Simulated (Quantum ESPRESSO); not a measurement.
# Grüneisen parameters and expansion of CaO (Fm-3m), part 3 of 8

Which modes of CaO drive its thermal expansion?

Measurements to reproduce:
- heat capacity C_P per formula unit 42.2 J/mol/K and bulk modulus 113 GPa near room temperature (given in “High-Throughput Prediction of Finite-Temperature Properties using the Quasi-Harmonic Approximation”, 2016, arXiv:1603.06924)

Quantum ESPRESSO 7.5; DFT LDA, scalar-relativistic, plane waves, GBRV ultrasoft pseudopotentials.

So far. Step 2 (Probe on a coarse mesh): The start is under -7.3 GPa at this level and looks like an insulator or semiconductor on this mesh. Step 3 (Relaxation): After the last step pw.x solved the final cell once more on a basis chosen for it, which moves the energy without moving the atoms.

## 4. Self-consistent run

A tight ground state at this cell gives the energy of this member; its pressure is the stress at this cutoff, which can carry an offset from the finite basis.

scf.in

```
&control
   calculation = 'scf'
   prefix = 'x'
   outdir = './tmp'
   pseudo_dir = './pseudo'
   tprnfor = .true.
   tstress = .true.
/
&system
   ibrav = 0
   nat = 2
   ntyp = 2
   ecutwfc = 45.0
   ecutrho = 270.0
   occupations = 'fixed'
   nbnd = 10
/
&electrons
   conv_thr = 1.0d-12
   mixing_beta = 0.7
   electron_maxstep = 100
/
ATOMIC_SPECIES
 Ca     40.0780  Ca.upf
 O      15.9990  O.upf
CELL_PARAMETERS angstrom
     0.000000000    2.354529689    2.354529689
     2.354529689    0.000000000    2.354529689
     2.354529689    2.354529689    0.000000000
ATOMIC_POSITIONS crystal
 Ca     0.000000000   0.000000000   0.000000000
 O      0.500000000   0.500000000   0.500000000
K_POINTS automatic
 8 8 8 0 0 0
```

Launch:

```console
OMP_NUM_THREADS=1 mpirun -n 8 pw.x -nk 8 -in scf.in > scf.out
```

Output:

```text
[banner, memory and clock lines left out]
Program PWSCF v.7.5

     Message from routine setup:
     using ibrav=0 with symmetry is DISCOURAGED, use correct ibrav instead

     G-vector sticks info

     bravais-lattice index     =            0
     lattice parameter (alat)  =       6.2924  a.u.
     unit-cell volume          =     176.1729 (a.u.)^3
     number of atoms/cell      =            2
     number of atomic types    =            2
     number of electrons       =        16.00
     number of Kohn-Sham states=           10
     kinetic-energy cutoff     =      45.0000  Ry
     charge density cutoff     =     270.0000  Ry
     scf convergence threshold =      1.0E-12
     mixing beta               =       0.7000
     number of iterations used =            8  plain     mixing
     Exchange-correlation= SLA  PZ   NOGX NOGC
                           (   1   1   0   0   0   0   0)

     celldm(1)=   6.292425  celldm(2)=   0.000000  celldm(3)=   0.000000
     celldm(4)=   0.000000  celldm(5)=   0.000000  celldm(6)=   0.000000

     crystal axes: (cart. coord. in units of alat)
               a(1) = (   0.000000   0.707107   0.707107 )
               a(2) = (   0.707107   0.000000   0.707107 )
               a(3) = (   0.707107   0.707107   0.000000 )

     reciprocal axes: (cart. coord. in units 2 pi/alat)
               b(1) = ( -0.707107  0.707107  0.707107 )
               b(2) = (  0.707107 -0.707107  0.707107 )
               b(3) = (  0.707107  0.707107 -0.707107 )

     PseudoPot. # 1 for Ca read from file:
     ./pseudo/Ca.upf
     Pseudo is Ultrasoft + core correction, Zval = 10.0
     Using radial grid of  845 points,  6 beta functions with:
                l(1) =   0
                l(2) =   0
                l(3) =   1
                l(4) =   1
                l(5) =   2
                l(6) =   2
     Q(r) pseudized with  8 coefficients,  rinner =    1.500   1.500   1.500
                                                       1.500   1.500

     PseudoPot. # 2 for O  read from file:
     ./pseudo/O.upf
     Pseudo is Ultrasoft + core correction, Zval =  6.0
     Using radial grid of  737 points,  5 beta functions with:
                l(1) =   0
                l(2) =   0
                l(3) =   1
                l(4) =   1
                l(5) =   2
     Q(r) pseudized with  8 coefficients,  rinner =    0.900   0.900   0.900
                                                       0.900   0.900

     atomic species   valence    mass     pseudopotential
     Ca               10.00    40.07800     Ca( 1.00)
     O                 6.00    15.99900     O ( 1.00)

     48 Sym. Ops., with inversion, found

   Cartesian axes

     site n.     atom                  positions (alat units)
         1        Ca     tau(   1) = (   0.0000000   0.0000000   0.0000000  )
         2        O      tau(   2) = (   0.7071068   0.7071068   0.7071068  )

     number of k points=    29
                       cart. coord. in units 2pi/alat
        k(    1) = (   0.0000000   0.0000000   0.0000000), wk =   0.0039062
        k(    2) = (   0.0883883   0.0883883  -0.0883883), wk =   0.0312500
        k(    3) = (   0.1767767   0.1767767  -0.1767767), wk =   0.0312500
        k(    4) = (   0.2651650   0.2651650  -0.2651650), wk =   0.0312500
        k(    5) = (  -0.3535534  -0.3535534   0.3535534), wk =   0.0156250
        k(    6) = (   0.1767767   0.0000000   0.0000000), wk =   0.0234375
        k(    7) = (   0.2651650   0.0883883  -0.0883883), wk =   0.0937500
        k(    8) = (   0.3535534   0.1767767  -0.1767767), wk =   0.0937500
        k(    9) = (  -0.2651650  -0.4419417   0.4419417), wk =   0.0937500
        k(   10) = (  -0.1767767  -0.3535534   0.3535534), wk =   0.0937500
        k(   11) = (  -0.0883883  -0.2651650   0.2651650), wk =   0.0937500
        k(   12) = (   0.0000000  -0.1767767   0.1767767), wk =   0.0468750
        k(   13) = (   0.3535534   0.0000000   0.0000000), wk =   0.0234375
        k(   14) = (   0.4419417   0.0883883  -0.0883883), wk =   0.0937500
        k(   15) = (  -0.1767767  -0.5303301   0.5303301), wk =   0.0937500
        k(   16) = (  -0.0883883  -0.4419417   0.4419417), wk =   0.0937500
[...]
k(   22) = (   0.3535534   0.1767767   0.0000000), wk =   0.0937500
        k(   23) = (  -0.2651650  -0.4419417   0.6187184), wk =   0.1875000
        k(   24) = (  -0.1767767  -0.3535534   0.5303301), wk =   0.0937500
        k(   25) = (  -0.1767767  -0.5303301   0.7071068), wk =   0.0937500
        k(   26) = (  -0.0883883  -0.4419417   0.6187184), wk =   0.1875000
        k(   27) = (   0.0000000  -0.3535534   0.5303301), wk =   0.0937500
        k(   28) = (  -0.7071068   0.1767767  -0.0000000), wk =   0.0468750
        k(   29) = (  -0.7071068   0.3535534   0.0000000), wk =   0.0234375

     Dense  grid:    13323 G-vectors     FFT dimensions: (  36,  36,  36)

     Smooth grid:     7239 G-vectors     FFT dimensions: (  27,  27,  27)

     Check: negative core charge=   -0.000003

     Initial potential from superposition of free atoms

     starting charge      15.9953, renormalised to      16.0000
     Starting wfcs are   14 randomized atomic wfcs

     per-process dynamical memory:    17.7 Mb

     Self-consistent Calculation

     iteration #  1     ecut=    45.00 Ry     beta= 0.70
     Davidson diagonalization with overlap
     ethr =  1.00E-02,  avg # of iterations =  2.0

     total energy              =    -107.27637800 Ry
     estimated scf accuracy    <       0.46065768 Ry

     iteration #  2     ecut=    45.00 Ry     beta= 0.70
     Davidson diagonalization with overlap
     ethr =  2.88E-03,  avg # of iterations =  3.9

     total energy              =    -107.25670692 Ry
     estimated scf accuracy    <       1.32919256 Ry

     iteration #  3     ecut=    45.00 Ry     beta= 0.70
     Davidson diagonalization with overlap
     ethr =  2.88E-03,  avg # of iterations =  3.0

     total energy              =    -107.51135958 Ry
     estimated scf accuracy    <       0.00713934 Ry

     iteration #  4     ecut=    45.00 Ry     beta= 0.70
     Davidson diagonalization with overlap
     ethr =  4.46E-05,  avg # of iterations =  3.1

     total energy              =    -107.51212539 Ry
     estimated scf accuracy    <       0.00203829 Ry

     iteration #  5     ecut=    45.00 Ry     beta= 0.70
     Davidson diagonalization with overlap
     ethr =  1.27E-05,  avg # of iterations =  2.2

     total energy              =    -107.51249423 Ry
     estimated scf accuracy    <       0.00000951 Ry

     iteration #  6     ecut=    45.00 Ry     beta= 0.70
     Davidson diagonalization with overlap
     ethr =  5.94E-08,  avg # of iterations =  4.6

     total energy              =    -107.51250230 Ry
     estimated scf accuracy    <       0.00000104 Ry

     iteration #  7     ecut=    45.00 Ry     beta= 0.70
     Davidson diagonalization with overlap
     ethr =  6.49E-09,  avg # of iterations =  2.0

     total energy              =    -107.51250226 Ry
     estimated scf accuracy    <       0.00000023 Ry

     iteration #  8     ecut=    45.00 Ry     beta= 0.70
     Davidson diagonalization with overlap
     ethr =  1.44E-09,  avg # of iterations =  2.8

     total energy              =    -107.51250233 Ry
     estimated scf accuracy    <       0.00000013 Ry

     iteration #  9     ecut=    45.00 Ry     beta= 0.70
     Davidson diagonalization with overlap
     ethr =  8.21E-10,  avg # of iterations =  2.0

     total energy              =    -107.51250234 Ry
     estimated scf accuracy    <       0.00000001 Ry

     iteration # 10     ecut=    45.00 Ry     beta= 0.70
     Davidson diagonalization with overlap
     ethr =  8.39E-11,  avg # of iterations =  2.5

     total energy              =    -107.51250234 Ry
     estimated scf accuracy    <          5.4E-10 Ry

     iteration # 11     ecut=    45.00 Ry     beta= 0.70
     Davidson diagonalization with overlap
     ethr =  3.35E-12,  avg # of iterations =  3.3

     total energy              =    -107.51250234 Ry
     estimated scf accuracy    <          8.4E-12 Ry

     iteration # 12     ecut=    45.00 Ry     beta= 0.70
     Davidson diagonalization with overlap
     ethr =  1.00E-13,  avg # of iterations =  2.8

     total energy              =    -107.51250234 Ry
     estimated scf accuracy    <          4.4E-11 Ry

     iteration # 13     ecut=    45.00 Ry     beta= 0.70
     Davidson diagonalization with overlap
     ethr =  1.00E-13,  avg # of iterations =  2.9

     End of self-consistent calculation

          k = 0.0000 0.0000 0.0000 (   893 PWs)   bands (ev):

   -28.8121  -9.7553  -9.7553  -9.7553  -7.2118   8.0790   8.0790   8.0790
    13.1757  14.3541

          k = 0.0884 0.0884-0.0884 (   914 PWs)   bands (ev):

   -28.7912 -10.0531  -9.7649  -9.7649  -6.9071   7.5106   7.8398   7.8398
    13.8678  14.3178

          k = 0.1768 0.1768-0.1768 (   902 PWs)   bands (ev):

   -28.7404 -10.6083  -9.7880  -9.7880  -6.3322   6.4337   7.3329   7.3329
    14.4040  15.3535

          k = 0.2652 0.2652-0.2652 (   905 PWs)   bands (ev):

   -28.6888 -11.0493  -9.8107  -9.8107  -5.8666   5.5583   6.8968   6.8968
    14.9288  16.3125

          k =-0.3536-0.3536 0.3536 (   886 PWs)   bands (ev):

   -28.6672 -11.2121  -9.8199  -9.8199  -5.6916   5.2295   6.7316   6.7316
    15.3401  16.7387

          k = 0.1768 0.0000 0.0000 (   901 PWs)   bands (ev):

   -28.7844 -10.0616  -9.7986  -9.7986  -6.8554   7.1693   7.9515   7.9515
    13.7678  13.9243

          k = 0.2652 0.0884-0.0884 (   900 PWs)   bands (ev):

   -28.7438 -10.4477  -9.8387  -9.8200  -6.4821   6.4876   7.5508   7.6664
    13.5640  14.9100

          k = 0.3536 0.1768-0.1768 (   892 PWs)   bands (ev):

   -28.6926 -10.8666  -9.8618  -9.8568  -6.0855   5.8845   6.9964   7.2134
    14.0101  15.9420

          k =-0.2652-0.4419 0.4419 (   900 PWs)   bands (ev):

   -28.6610 -11.0950  -9.9053  -9.8545  -5.8550   5.5151   6.7706   6.8688
    14.9108  15.8908

          k =-0.1768-0.3536 0.3536 (   896 PWs)   bands (ev):

   -28.6681 -11.0532  -9.9331  -9.8212  -5.8744   5.5528   6.7875   6.9371
    15.0062  15.8682

          k =-0.0884-0.2652 0.2652 (   897 PWs)   bands (ev):

   -28.7095 -10.7630  -9.9156  -9.7811  -6.1464   6.0354   7.0016   7.3674
    14.3366  15.6663

          k = 0.0000-0.1768 0.1768 (   915 PWs)   bands (ev):

   -28.7605 -10.3515  -9.8466  -9.7577  -6.5718   6.8104   7.4255   7.7849
    14.1204  14.6204

          k = 0.3536 0.0000 0.0000 (   902 PWs)   bands (ev):

   -28.7178 -10.4556  -9.9030  -9.9030  -6.5216   6.2712   7.7708   7.7708
    12.6758  15.0685

          k = 0.4419 0.0884-0.0884 (   895 PWs)   bands (ev):

   -28.6773 -10.6413  -9.9692  -9.9431  -6.4404   6.1973   7.4191   7.5639
    12.6291  15.9257

          k =-0.1768-0.5303 0.5303 (   898 PWs)   bands (ev):

   -28.6460 -10.7960 -10.0898  -9.9366  -6.2732   6.1951   6.9256   7.2096
[...]
k =-0.0884-0.4419 0.4419 (   895 PWs)   bands (ev):

   -28.6426 -10.8488 -10.1757  -9.8869  -6.1087   5.9710   6.9258   6.9386
[...]
k = 0.0000-0.3536 0.3536 (   889 PWs)   bands (ev):

[...]
k = 0.5303-0.0000 0.0000 (   894 PWs)   bands (ev):

[...]
k =-0.0884-0.6187 0.6187 (   902 PWs)   bands (ev):

[...]
k = 0.0000-0.5303 0.5303 (   902 PWs)   bands (ev):

[...]
k =-0.7071 0.0000 0.0000 (   934 PWs)   bands (ev):

[...]
k = 0.3536 0.1768 0.0000 (   893 PWs)   bands (ev):

   -28.7032 -10.6553  -9.9618  -9.8343  -6.2888   6.1239   7.2153   7.5365
    13.4265  15.5527

          k =-0.2652-0.4419 0.6187 (   893 PWs)   bands (ev):

   -28.6623 -10.8483 -10.0457  -9.8824  -6.1213   5.9406   6.9016   7.1850
    13.9915  15.8460

          k =-0.1768-0.3536 0.5303 (   890 PWs)   bands (ev):

   -28.6452 -10.9259 -10.0648  -9.9157  -6.0581   5.8858   6.8766   6.9210
    14.9757  15.0433

          k =-0.1768-0.5303 0.7071 (   896 PWs)   bands (ev):

   -28.6468 -10.6421 -10.0762 -10.0154  -6.4868   6.3884   7.2084   7.4260
    12.7159  16.2658

          k =-0.0884-0.4419 0.6187 (   904 PWs)   bands (ev):

   -28.6297 -10.6067 -10.2387 -10.0489  -6.3933   6.5079   6.9263   7.1586
    13.5970  15.6421

          k = 0.0000-0.3536 0.5303 (   895 PWs)   bands (ev):

   -28.6362 -10.6997 -10.2411  -9.9728  -6.2404   6.2164   6.9476   7.0419
    14.6200  14.8733

          k =-0.7071 0.1768-0.0000 (   904 PWs)   bands (ev):

   -28.6238 -10.4685 -10.2029 -10.1233  -6.6947   6.8377   7.1713   7.4091
    12.4554  16.6607

          k =-0.7071 0.3536 0.0000 (   892 PWs)   bands (ev):

   -28.6230 -10.3375 -10.2979 -10.2979  -6.4321   6.6706   7.0103   7.0103
    14.4709  14.4709

     highest occupied, lowest unoccupied level (ev):     8.0790   11.5315

!    total energy              =    -107.51250234 Ry
     estimated scf accuracy    <          2.0E-13 Ry

     The total energy is the sum of the following terms:
     one-electron contribution =     -23.56046380 Ry
     hartree contribution      =      19.97593535 Ry
     xc contribution           =     -19.16301334 Ry
     ewald contribution        =     -84.76496055 Ry

     convergence has been achieved in  13 iterations

     Forces acting on atoms (cartesian axes, Ry/au):

     atom    1 type  1   force =    -0.00000000    0.00000000    0.00000000
     atom    2 type  2   force =     0.00000000   -0.00000000   -0.00000000

     Total force =     0.000000     Total SCF correction =     0.000000

     Computing stress (Cartesian axis) and pressure

          total   stress  (Ry/bohr**3)                   (kbar)     P=        0.49
   0.00000336  -0.00000000  -0.00000000            0.49       -0.00       -0.00
  -0.00000000   0.00000336  -0.00000000           -0.00        0.49       -0.00
  -0.00000000  -0.00000000   0.00000336           -0.00       -0.00        0.49

     XML data file, charge density, pseudopotentials, collected wavefunctions
```

The job ended after 1.9 s (8 MPI ranks of Arm Neoverse V2, shared host).

On a basis chosen for the relaxed cell the pressure is 0.049 GPa, small enough for phonons.

(Continued in part 4 of 8.)

[Logs are printed without paths, hosts, clocks, repeated set-up lines and the standing remarks that a program may print on its own settings, such as how far it seeks lower states.]

[Hosts, paths, dates, database ids (printed as entryN), source tags and the programs' standing remarks are cut or masked in the printed files.]

[A step with changed settings may run another functional than the one named; its input shows which.]

[Of the runs on displaced cells, only some may be shown.]
